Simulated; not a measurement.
# A vacancy of Ba at several sites of glassy 43SiO2-23Al2O3-34BaO (mol %) (109 atoms)

At which site of glassy 43SiO2-23Al2O3-34BaO (mol %) (109 atoms) does a vacancy of Ba cost least, and what about the site decides it?

Calculated with an electronic-structure code; Kohn-Sham DFT, PBEsol, PAW (set soft_2), plane waves.

## (1) Set-up

The cell holds 109 atoms: 15 Si, 16 Al, 12 Ba and 66 O. Its edges and angles: a = 11.621 Å, b = 11.621 Å, c = 11.621 Å, α = 90.0°, β = 90.0°, γ = 90.0°. 109 atoms (15 Si, 16 Al, 12 Ba, 66 O) placed at random at 3.69 g/cm³, melted at 4000 K for 10 ps at fixed volume with the Morse and Coulomb pair potential with partial charges (Pedone, Malavasi, Menziani, Cormack and Segre, J. Phys. Chem. B 110, 11780 (2006)). Quenched from 4000 K to 300 K at 50 K/ps and fixed volume, held 10 ps at zero pressure.

What the set-up can't give: The quench rate of 50 K/ps is orders of magnitude faster than experiment, which tends to freeze in extra defects. The network of bonds at the start is that of the classical potential that made the cell, and needn't be the one that DFT or experiment would give. Sampling is at Γ alone, for a cell whose shortest periodic width is 12 Å. Spin–orbit coupling is left out, which matters for the levels of the heavy elements.

## (2) Single point at the start

A single point comes first, to see the forces before anything moves.

Input file input.yaml:

```yaml
crystal:
  lattice:
    - [11.62145, 0.0, 0.0]
    - [0.0, 11.62145, 0.0]
    - [0.0, 0.0, 11.62145]
  atoms:
    - { symbol: Si, position: [0.78288, 0.19385, 0.29656] }
    - { symbol: Si, position: [0.80207, 0.79395, 0.03293] }
    - { symbol: Si, position: [0.21759, 0.10452, 0.0902] }
    - { symbol: Si, position: [0.59002, 0.84745, 0.87033] }
    - { symbol: Si, position: [0.57255, 0.0851, 0.20437] }
    - { symbol: Si, position: [0.40856, 0.20743, 0.37557] }
    - { symbol: Si, position: [0.92188, 0.18265, 0.06225] }
    - { symbol: Si, position: [0.35328, 0.64206, 0.76818] }
    - { symbol: Si, position: [0.18366, 0.567, 0.14627] }
    - { symbol: Si, position: [0.33813, 0.74704, 0.28131] }
    - { symbol: Si, position: [0.56179, 0.15097, 0.57276] }
    - { symbol: Si, position: [0.04578, 0.52435, 0.60634] }
    - { symbol: Si, position: [0.32264, 0.34477, 0.15794] }
    - { symbol: Si, position: [0.05054, 0.34399, 0.92476] }
    - { symbol: Si, position: [0.99838, 0.95017, 0.66775] }
    - { symbol: Al, position: [0.02763, 0.27496, 0.6763] }
    - { symbol: Al, position: [0.01251, 0.94706, 0.95351] }
    - { symbol: Al, position: [0.65598, 0.29725, 0.02409] }
    - { symbol: Al, position: [0.56772, 0.63622, 0.66245] }
    - { symbol: Al, position: [0.3215, 0.46711, 0.92698] }
    - { symbol: Al, position: [0.79654, 0.84982, 0.28551] }
    - { symbol: Al, position: [0.16496, 0.08799, 0.81496] }
    - { symbol: Al, position: [0.84672, 0.16157, 0.55353] }
    - { symbol: Al, position: [0.90642, 0.61229, 0.18512] }
    - { symbol: Al, position: [0.427, 0.90764, 0.08113] }
    - { symbol: Al, position: [0.26705, 0.87543, 0.88101] }
    - { symbol: Al, position: [0.23471, 0.20641, 0.56916] }
    - { symbol: Al, position: [0.70732, 0.45076, 0.23486] }
    - { symbol: Al, position: [0.53344, 0.36114, 0.76367] }
    - { symbol: Al, position: [0.59252, 0.66982, 0.37675] }
    - { symbol: Al, position: [0.24942, 0.37107, 0.73788] }
    - { symbol: Ba, position: [0.78666, 0.13873, 0.8079] }
    - { symbol: Ba, position: [0.0528, 0.65094, 0.85383] }
    - { symbol: Ba, position: [0.07304, 0.04856, 0.38122] }
    - { symbol: Ba, position: [0.33999, 0.87456, 0.58149] }
    - { symbol: Ba, position: [0.03651, 0.75564, 0.44118] }
    - { symbol: Ba, position: [0.7805, 0.44893, 0.49155] }
    - { symbol: Ba, position: [0.35366, 0.501, 0.44659] }
    - { symbol: Ba, position: [0.52654, 0.6209, 0.08407] }
    - { symbol: Ba, position: [0.71544, 0.87263, 0.56007] }
    - { symbol: Ba, position: [0.03651, 0.33822, 0.31493] }
    - { symbol: Ba, position: [0.44236, 0.13811, 0.89104] }
    - { symbol: Ba, position: [0.76557, 0.51959, 0.85935] }
    - { symbol: O, position: [0.38942, 0.40572, 0.05616] }
    - { symbol: O, position: [0.46342, 0.11983, 0.28499] }
    - { symbol: O, position: [0.85531, 0.19512, 0.4118] }
    - { symbol: O, position: [0.51068, 0.22255, 0.47024] }
    - { symbol: O, position: [0.68305, 0.79374, 0.95622] }
    - { symbol: O, position: [0.89351, 0.72061, 0.29282] }
    - { symbol: O, position: [0.12332, 0.08053, 0.17523] }
    - { symbol: O, position: [0.46174, 0.85369, 0.94136] }
    - { symbol: O, position: [0.62175, 0.5345, 0.30918] }
    - { symbol: O, position: [0.03986, 0.4918, 0.47184] }
    - { symbol: O, position: [0.80226, 0.24339, 0.01299] }
    - { symbol: O, position: [0.58892, 0.7621, 0.76053] }
    - { symbol: O, position: [0.09868, 0.40938, 0.68124] }
    - { symbol: O, position: [0.37932, 0.32843, 0.28575] }
    - { symbol: O, position: [0.05008, 0.99373, 0.8001] }
    - { symbol: O, position: [0.84959, 0.4942, 0.23739] }
    - { symbol: O, position: [0.2735, 0.528, 0.77373] }
    - { symbol: O, position: [0.62524, 0.64869, 0.52303] }
    - { symbol: O, position: [0.43327, 0.59915, 0.8757] }
    - { symbol: O, position: [0.91198, 0.05628, 0.63247] }
    - { symbol: O, position: [0.25781, 0.6332, 0.24446] }
    - { symbol: O, position: [0.39189, 0.36222, 0.81946] }
    - { symbol: O, position: [0.21123, 0.43043, 0.18839] }
    - { symbol: O, position: [0.69976, 0.13768, 0.57653] }
    - { symbol: O, position: [0.58474, 0.17735, 0.09481] }
    - { symbol: O, position: [0.30377, 0.33948, 0.58378] }
    - { symbol: O, position: [0.53756, 0.23545, 0.68517] }
    - { symbol: O, position: [0.05013, 0.5971, 0.14736] }
    - { symbol: O, position: [0.88297, 0.28638, 0.61867] }
    - { symbol: O, position: [0.1786, 0.11659, 0.9597] }
    - { symbol: O, position: [0.23759, 0.57249, 0.02096] }
    - { symbol: O, position: [0.01846, 0.24404, 0.8271] }
    - { symbol: O, position: [0.41575, 0.65345, 0.65035] }
    - { symbol: O, position: [0.92857, 0.84422, 0.6828] }
    - { symbol: O, position: [0.10235, 0.95089, 0.58387] }
    [... 25 atom lines left out ...]
    - { symbol: O, position: [0.08669, 0.21651, 0.54956] }
    - { symbol: O, position: [0.97411, 0.44775, 0.90712] }
    - { symbol: O, position: [0.28277, 0.21972, 0.12478] }
    - { symbol: O, position: [0.25804, 0.82757, 0.36044] }
    - { symbol: O, position: [0.5094, 0.02587, 0.56546] }
    - { symbol: O, position: [0.18282, 0.37455, 0.90745] }
kpoints:
  mp_grid: { grid: [1, 1, 1] }
hamiltonian:
  xc: pbesol
scf:
  occupations: { method: gaussian, width: 0.05 }
output:
  forces: true
```

Command:

```console
$ dft run input.yaml --threads 4 --pin off --max-ram 8192MiB --backend cpu --events-out ev --progress --plain --runs-dir out
```

Numbers of over 12 decimals in the logs are rounded to 6 here.

Output:

```text
[...]
Pseudopotentials: kind: paw
Pseudopotential: Si, paw, valence charge 4, recommended cutoff 420 eV (normal), Si.paw
Pseudopotential: Al, paw, valence charge 3, recommended cutoff 420 eV (normal), Al.paw
Pseudopotential: Ba, paw, valence charge 10, recommended cutoff 420 eV (normal), Ba.paw
Pseudopotential: O, paw, valence charge 6, recommended cutoff 420 eV (normal), O.paw
[... 3 lines on functional and potentials left out ...]
Crystal: 109 atoms, lattice volume = 1569.571 Å³
Basis set: ecut = 420 eV, 30839 PW (Γ), exchange–correlation on 160×160×160 points (8 copies of the dense FFT grid, shifted against one another)
Bands: 421, of which v1, the nominal top of the filled ones, is band 312 counted from 1 (311 counted from 0)
Symmetry: 1 space group operations
Space group: P1 (ITA 1), of the structure as read, at distance tolerance 1.2e-4 Å
k-points: 1
[... 13 lines on functional and potentials left out ...]
Initial density: superposition of atomic densities (neutral atoms: chi_scale 0, normalization atom), corrected by the library's trained network
Initial wavefunctions: pseudopotential atomic-orbital guess
[...]
SCF iter   1: F=—  HF=-125223.660302 eV  |F-HF|=—  |Δ(HF+E_count)|=         —  Δρ=1.17e-2  dr2=1.75e0  ethr=1.77e-3  ⟨swp⟩=6.0  Hψ=1971  notcnv=0  defer=91
preconditioner: auto → Resta (q_TF=auto, 2.340 Å⁻¹)  ε∞=3.7  [insulator: Δε(μ)=2.929 eV  Ē_g=14.087 eV  σ=0.050 eV  W_gap=1.00  n_scr=340 (ndim 8)  ℏωp=23.0 eV  f_vac=0.072  D(μ)=0.00/eV (n_scr^D=0)  ε∞_Penn≈3.7]
SCF iter   2: F=—  HF=-125223.182033 eV  |F-HF|=—  |Δ(HF+E_count)|=   4.78e-1  Δρ=2.32e-3  dr2=5.34e-2  ethr=2.81e-4  ⟨swp⟩=2.0  Hψ=729  notcnv=0  defer=103
SCF iter   3: F=—  HF=-125223.179347 eV  |F-HF|=—  |Δ(HF+E_count)|=   2.69e-3  Δρ=9.22e-4  dr2=1.46e-2  ethr=8.56e-6  ⟨swp⟩=2.0  Hψ=578  notcnv=0  defer=43
automatic band count: iteration 3 solves 361 bands in place of 421: the levels show a gap, and the empty bands left out lie too high to hold charge; the band table lists the bands solved (type scf.n_extra_bands for more)
SCF iter   4: F=—  HF=-125223.181815 eV  |F-HF|=—  |Δ(HF+E_count)|=   2.47e-3  Δρ=5.85e-4  dr2=5.01e-3  ethr=2.34e-6  ⟨swp⟩=2.0  Hψ=574  notcnv=0  defer=43
SCF iter   5: F=—  HF=-125223.181570 eV  |F-HF|=—  |Δ(HF+E_count)|=   2.45e-4  Δρ=1.15e-4  dr2=2.59e-4  ethr=8.02e-7  ⟨swp⟩=2.0  Hψ=574  notcnv=0  defer=43
[...]
SCF iter   9: F=—  HF=-125223.181599 eV  |F-HF|=—  |Δ(HF+E_count)|=   1.11e-6  Δρ=3.85e-6  dr2=2.48e-7  ethr=3.18e-10  ⟨swp⟩=2.0  Hψ=618  notcnv=0  defer=43
SCF iter  10: F=-125223.181600 eV  HF=-125223.181600 eV  |F-HF|=3.72e-8  |Δ(HF+E_count)|=   2.15e-7  Δρ=1.67e-6  dr2=5.14e-8  ethr=1.60e-11  ⟨swp⟩=4.0  Hψ=1224  notcnv=0
SCF 1 converged in 10 iterations: F = -125223.181600 eV  dr2 = 5.14e-8
[...]
SCF converged after 10 iterations
Free energy (F): -125223.181600 eV
Harris-Foulkes:  -125223.181600 eV  (|F-HF|=3.72e-8)
Internal energy: -125223.181600 eV  (E = F + TS)
E sigma→0 (E₀):  -125223.181600 eV
Fermi energy:    7.152503 eV
--- Per-component energies (eV) ---
[...]
Σ components = -125223.181600   (vs F -125223.181600, Δ=0.00e0)
--- Forces (eV/Å), atoms counted from 1 ---
  atom   1  Si    -0.21250174     1.55581881    -2.48905917
  atom   2  Si     0.12238712     3.06309588     1.26008292
  atom   3  Si     2.46660837    -1.03292516    -3.02952810
  atom   4  Si    -1.30032904     0.55251502     0.02467188
[...]
atom 109  O      2.87485995     0.28714376    -0.85556777
  max |Σ_I F_I| component: 8.25e-5 eV/Å
```

Elapsed: 20 s, on 4 threads of Arm Neoverse V1, shared host; peak memory 2.1 GiB; 75 s of CPU time.

In the SCF lines HF is the Harris–Foulkes energy and dr2 the Hartree energy of the density residual, in eV; the loop may stop once dr2 is under the threshold and the program's other checks hold. Hψ counts applications of the Hamiltonian.

The r.m.s. force at the start is 1.3 eV/Å.

## (3) Relaxation

The atoms are relaxed in the fixed cell, aiming at the force tolerance of the input.

Input file input.yaml:

```yaml
crystal:
  lattice:
    - [11.62145, 0.0, 0.0]
    - [0.0, 11.62145, 0.0]
    - [0.0, 0.0, 11.62145]
  atoms:
    [... the 109 atom lines of step 2 ...]
kpoints:
  mp_grid: { grid: [1, 1, 1] }
hamiltonian:
  xc: pbesol
scf:
  occupations: { method: gaussian, width: 0.05 }
output:
  forces: true
relax:
  f_tol: 0.05
  max_steps: 120
```

Output:

```text
[...]
Crystal: 109 atoms, lattice volume = 1569.571 Å³
Basis set: ecut = 420 eV, 30839 PW (Γ), exchange–correlation on 160×160×160 points (8 copies of the dense FFT grid, shifted against one another)
Bands: 421, of which v1, the nominal top of the filled ones, is band 312 counted from 1 (311 counted from 0)
Symmetry: 1 space group operations
[...]
k-points: 1
[...]
SCF iter   1: F=—  HF=-125223.660303 eV  |F-HF|=—  |Δ(HF+E_count)|=         —  Δρ=1.17e-2  dr2=1.75e0  ethr=1.77e-3  ⟨swp⟩=6.0  Hψ=1971  notcnv=0  defer=91
[...]
SCF iter   7: F=-125223.181597 eV  HF=-125223.181593 eV  |F-HF|=3.86e-6  |Δ(HF+E_count)|=   1.31e-5  Δρ=1.93e-5  dr2=6.48e-6  ethr=1.00e-8  ⟨swp⟩=4.0  Hψ=1284  notcnv=0
SCF 1 converged in 7 iterations: F = -125223.181597 eV  dr2 = 6.48e-6
[...]
relax step   1: F+E_penalty+E_count = -125223.18159690 eV  Δ(F+E_penalty+E_count) = +0.000e0 eV  max|allowed force component| = 4.892e0 eV/Å  Δτ_max = 0.0000 Å  (7 SCF iters, dr2 threshold 6.25e-5 eV, accepted)
[...]
relax step   2: F+E_penalty+E_count = -125228.62635291 eV  Δ(F+E_penalty+E_count) = -5.445e0 eV  max|allowed force component| = 2.539e0 eV/Å  Δτ_max = 0.1950 Å  (8 SCF iters, dr2 threshold 1.00e-4 eV, accepted)
[...]
relax step   3: F+E_penalty+E_count = -125231.60163754 eV  Δ(F+E_penalty+E_count) = -2.975e0 eV  max|allowed force component| = 1.026e0 eV/Å  Δτ_max = 0.1989 Å  (8 SCF iters, dr2 threshold 1.00e-4 eV, accepted)
relax step   4: F+E_penalty+E_count = -125232.67847217 eV  Δ(F+E_penalty+E_count) = -1.077e0 eV  max|allowed force component| = 6.022e-1 eV/Å  Δτ_max = 0.2000 Å  (7 SCF iters, dr2 threshold 1.00e-4 eV, accepted)
relax step   5: F+E_penalty+E_count = -125233.08966223 eV  Δ(F+E_penalty+E_count) = -4.112e-1 eV  max|allowed force component| = 3.996e-1 eV/Å  Δτ_max = 0.1951 Å  (6 SCF iters, dr2 threshold 5.92e-5 eV, accepted)
relax step   6: F+E_penalty+E_count = -125233.30368434 eV  Δ(F+E_penalty+E_count) = -2.140e-1 eV  max|allowed force component| = 3.880e-1 eV/Å  Δτ_max = 0.2000 Å  (6 SCF iters, dr2 threshold 5.50e-5 eV, accepted)
relax step   7: F+E_penalty+E_count = -125233.50026925 eV  Δ(F+E_penalty+E_count) = -1.966e-1 eV  max|allowed force component| = 2.800e-1 eV/Å  Δτ_max = 0.1950 Å  (6 SCF iters, dr2 threshold 6.63e-5 eV, accepted)
relax step   8: F+E_penalty+E_count = -125233.70142332 eV  Δ(F+E_penalty+E_count) = -2.012e-1 eV  max|allowed force component| = 1.537e-1 eV/Å  Δτ_max = 0.2000 Å  (7 SCF iters, dr2 threshold 4.08e-5 eV, accepted)
relax step   9: F+E_penalty+E_count = -125233.73764668 eV  Δ(F+E_penalty+E_count) = -3.622e-2 eV  max|allowed force component| = 3.272e-1 eV/Å  Δτ_max = 0.1951 Å  (8 SCF iters, dr2 threshold 7.12e-6 eV, accepted)
relax step  10: F+E_penalty+E_count = -125233.88141507 eV  Δ(F+E_penalty+E_count) = -1.438e-1 eV  max|allowed force component| = 2.056e-1 eV/Å  Δτ_max = 0.2000 Å  (7 SCF iters, dr2 threshold 3.23e-5 eV, accepted)
relax step  11: F+E_penalty+E_count = -125233.95578005 eV  Δ(F+E_penalty+E_count) = -7.436e-2 eV  max|allowed force component| = 1.999e-1 eV/Å  Δτ_max = 0.2000 Å  (7 SCF iters, dr2 threshold 1.67e-5 eV, accepted)
relax step  12: F+E_penalty+E_count = -125233.97316166 eV  Δ(F+E_penalty+E_count) = -1.738e-2 eV  max|allowed force component| = 2.708e-1 eV/Å  Δτ_max = 0.0612 Å  (6 SCF iters, dr2 threshold 1.58e-5 eV, accepted)
relax step  13: F+E_penalty+E_count = -125234.01733476 eV  Δ(F+E_penalty+E_count) = -4.417e-2 eV  max|allowed force component| = 2.587e-1 eV/Å  Δτ_max = 0.2000 Å  (6 SCF iters, dr2 threshold 6.93e-5 eV, accepted)
relax step  14: F+E_penalty+E_count = -125234.03843696 eV  Δ(F+E_penalty+E_count) = -2.110e-2 eV  max|allowed force component| = 1.326e-1 eV/Å  Δτ_max = 0.0880 Å  (5 SCF iters, dr2 threshold 6.10e-5 eV, accepted)
relax step  15: F+E_penalty+E_count = -125234.05206922 eV  Δ(F+E_penalty+E_count) = -1.363e-2 eV  max|allowed force component| = 8.172e-2 eV/Å  Δτ_max = 0.0892 Å  (7 SCF iters, dr2 threshold 4.63e-6 eV, accepted)
[...]
relax step  16: F+E_penalty+E_count = -125234.05677271 eV  Δ(F+E_penalty+E_count) = -4.703e-3 eV  max|allowed force component| = 4.238e-2 eV/Å  Δτ_max = 0.0664 Å  (9 SCF iters, accepted)
SCF converged after 9 iterations
Free energy (F): -125234.056773 eV
[...]
Internal energy: -125234.056773 eV  (E = F + TS)
E sigma→0 (E₀):  -125234.056773 eV
Fermi energy:    7.112865 eV
[...]
--- Forces (eV/Å), atoms counted from 1 ---
  atom   1  Si    -0.00594867     0.01245148     0.00823096
  atom   2  Si     0.01402258    -0.00225401     0.00779128
  atom   3  Si     0.00908506     0.01527269     0.01219942
  atom   4  Si     0.00743320     0.02190845    -0.00447970
  atom   5  Si     0.00180627     0.01651960    -0.00224702
  atom   6  Si    -0.01988732    -0.00718418     0.01544876
  atom   7  Si     0.01404776     0.01795724     0.00975219
  atom   8  Si     0.00029605     0.01112355    -0.00245799
  atom   9  Si    -0.01231920     0.00727934    -0.00576622
  atom  10  Si    -0.00958336     0.00193140     0.01140593
  atom  11  Si    -0.00882233     0.00965247     0.00813217
  atom  12  Si     0.00204923    -0.00879998     0.02524327
  atom  13  Si     0.00803554     0.00950466    -0.00573412
  atom  14  Si    -0.00982661     0.00516759     0.00334795
[...]
atom 108  O      0.00031506     0.00053042    -0.00786283
  atom 109  O      0.00206679     0.00256456    -0.01199574
  max |Σ_I F_I| component: 4.77e-5 eV/Å
--- Relaxed structure (16 steps of the walk, 16 accepted, 0 SCFs on fresh bases) ---
  F+E_penalty+E_count = -125234.05677271 eV   max|allowed force component| = 4.238e-2 eV/Å
  atoms:
    - { symbol: Si, position: [0.786057, 0.198253, 0.292901] }
    - { symbol: Si, position: [0.821530, 0.803549, 0.020426] }
    - { symbol: Si, position: [0.222682, 0.079401, 0.074844] }
    - { symbol: Si, position: [0.600036, 0.838280, 0.880557] }
[...]
- { symbol: O, position: [0.195944, 0.356952, 0.895700] }
```

Elapsed: 4.1 min, on 4 threads; peak memory 2.1 GiB.

The relaxation converged after 16 steps, 10.9 eV below its start, with a largest force component of 0.042 eV/Å.

## (4) Single point at the relaxed geometry

One more single point at the end of the walk gives the fuller output and checks the residual forces.

Input file input.yaml:

```yaml
crystal:
  lattice:
    - [11.62145, 0.0, 0.0]
    - [0.0, 11.62145, 0.0]
    - [0.0, 0.0, 11.62145]
  atoms:
    - { symbol: Si, position: [0.78606, 0.19825, 0.2929] }
    - { symbol: Si, position: [0.82153, 0.80355, 0.02043] }
    - { symbol: Si, position: [0.22268, 0.0794, 0.07484] }
    - { symbol: Si, position: [0.60004, 0.83828, 0.88056] }
    - { symbol: Si, position: [0.56873, 0.09787, 0.1922] }
    - { symbol: Si, position: [0.41034, 0.19912, 0.36628] }
    [... 97 atom lines left out ...]
    - { symbol: O, position: [0.07865, 0.22002, 0.53786] }
    - { symbol: O, position: [0.9855, 0.45775, 0.90166] }
    - { symbol: O, position: [0.29861, 0.19897, 0.09075] }
    - { symbol: O, position: [0.25645, 0.78336, 0.38892] }
    - { symbol: O, position: [0.46297, 0.06821, 0.62147] }
    - { symbol: O, position: [0.19594, 0.35695, 0.8957] }
kpoints:
  mp_grid: { grid: [1, 1, 1] }
hamiltonian:
  xc: pbesol
scf:
  occupations: { method: gaussian, width: 0.05 }
output:
  forces: true
  stress: true
  populations: true
  dos:
    method: { smearing: { sigma: 0.1 } }
    de: 0.1
    projected: { site_lists: { Al: [Al], Ba: [Ba], O: [O], Si: [Si] } }
  eigenvalues: true
  write_density: true
  write_potential: true
  volumetric_format: npy
  elf: true
```

Output:

```text
[...]
Crystal: 109 atoms, lattice volume = 1569.571 Å³
Basis set: ecut = 420 eV, 30839 PW (Γ), exchange–correlation on 160×160×160 points (8 copies of the dense FFT grid, shifted against one another)
Bands: 421, of which v1, the nominal top of the filled ones, is band 312 counted from 1 (311 counted from 0)
Symmetry: 1 space group operations
[...]
k-points: 1
[...]
SCF iter   1: F=—  HF=-125234.547358 eV  |F-HF|=—  |Δ(HF+E_count)|=         —  Δρ=1.19e-2  dr2=1.82e0  ethr=1.77e-3  ⟨swp⟩=6.0  Hψ=1994  notcnv=0  defer=90
[...]
SCF iter  10: F=-125234.056771 eV  HF=-125234.056771 eV  |F-HF|=4.48e-8  |Δ(HF+E_count)|=   1.77e-7  Δρ=1.20e-6  dr2=3.22e-8  ethr=1.60e-11  ⟨swp⟩=23.0  Hψ=4097  notcnv=0
SCF 1 converged in 10 iterations: F = -125234.056771 eV  dr2 = 3.22e-8
[...]
SCF converged after 10 iterations
Free energy (F): -125234.056771 eV
[...]
Internal energy: -125234.056771 eV  (E = F + TS)
E sigma→0 (E₀):  -125234.056771 eV
Fermi energy:    7.112759 eV
[...]
--- Forces (eV/Å), atoms counted from 1 ---
  atom   1  Si    -0.00528491     0.01389049     0.00802032
  atom   2  Si     0.01372158    -0.00279623     0.00584627
  atom   3  Si     0.00864002     0.01544302     0.01538851
  atom   4  Si     0.00631441     0.02165145    -0.00684544
  atom   5  Si     0.00091882     0.01471907    -0.00166835
  atom   6  Si    -0.02037602    -0.00392573     0.01692645
  atom   7  Si     0.01484289     0.02177038     0.01173649
  atom   8  Si     0.00131828     0.01462182    -0.00012186
  atom   9  Si    -0.01257451     0.00610014    -0.00450825
  atom  10  Si    -0.00893982     0.00373954     0.01124510
  atom  11  Si    -0.00988724     0.00596142     0.00771347
  atom  12  Si     0.00233686    -0.00941327     0.02389711
  atom  13  Si     0.00633081     0.00910007    -0.00191084
  atom  14  Si    -0.01015485     0.00164729     0.00530274
[...]
atom 108  O      0.00221792     0.00289146    -0.00844157
  atom 109  O      0.00438068     0.00331876    -0.01237422
  max |Σ_I F_I| component: 1.22e-4 eV/Å
--- Stress (GPa, compression-positive) ---
       -0.002554       0.581456       0.855719
        0.581456       0.144608      -0.376933
        0.855718      -0.376935      -1.553520
  P = ⅓ Tr σ = -0.4705 GPa (-4.705 kbar)
--- Band table (eV) ---
[...]
--- Löwdin populations: 109 sites ---
  site symbol       q [e]
     0     Si      2.3361
     1     Si      2.3577
     2     Si      2.3564
[...]
108      O      6.7779
  spilling = 0.013159 (of n_electrons = 624.000000)
```

Wall time 35 s (4 threads); peak memory 2.2 GiB.

Read from the output:

| Item | Value |
| --- | --- |
| free energy | -125234.0568 eV |
| free energy per atom | -1148.9363 eV/atom |
| SCF cycles | 10 |
| pressure | -0.4705 GPa |
| r.m.s. force component | 0.00853 eV/Å |
| longest force | 0.05322 eV/Å |
| Fermi energy | 7.113 eV |
| gap (highest filled to lowest empty level) | 3.664 eV |
| spilling of the projection | 0.01316 |

(Continued in part 2 of 3.)

[Logs are printed without paths, hosts, clocks, repeated set-up lines and the standing remarks that a program may print on its own settings, such as how far it seeks lower states.]

[Hosts, paths, dates, database ids (printed as entryN), source tags and the programs' standing remarks are cut or masked in the printed files.]
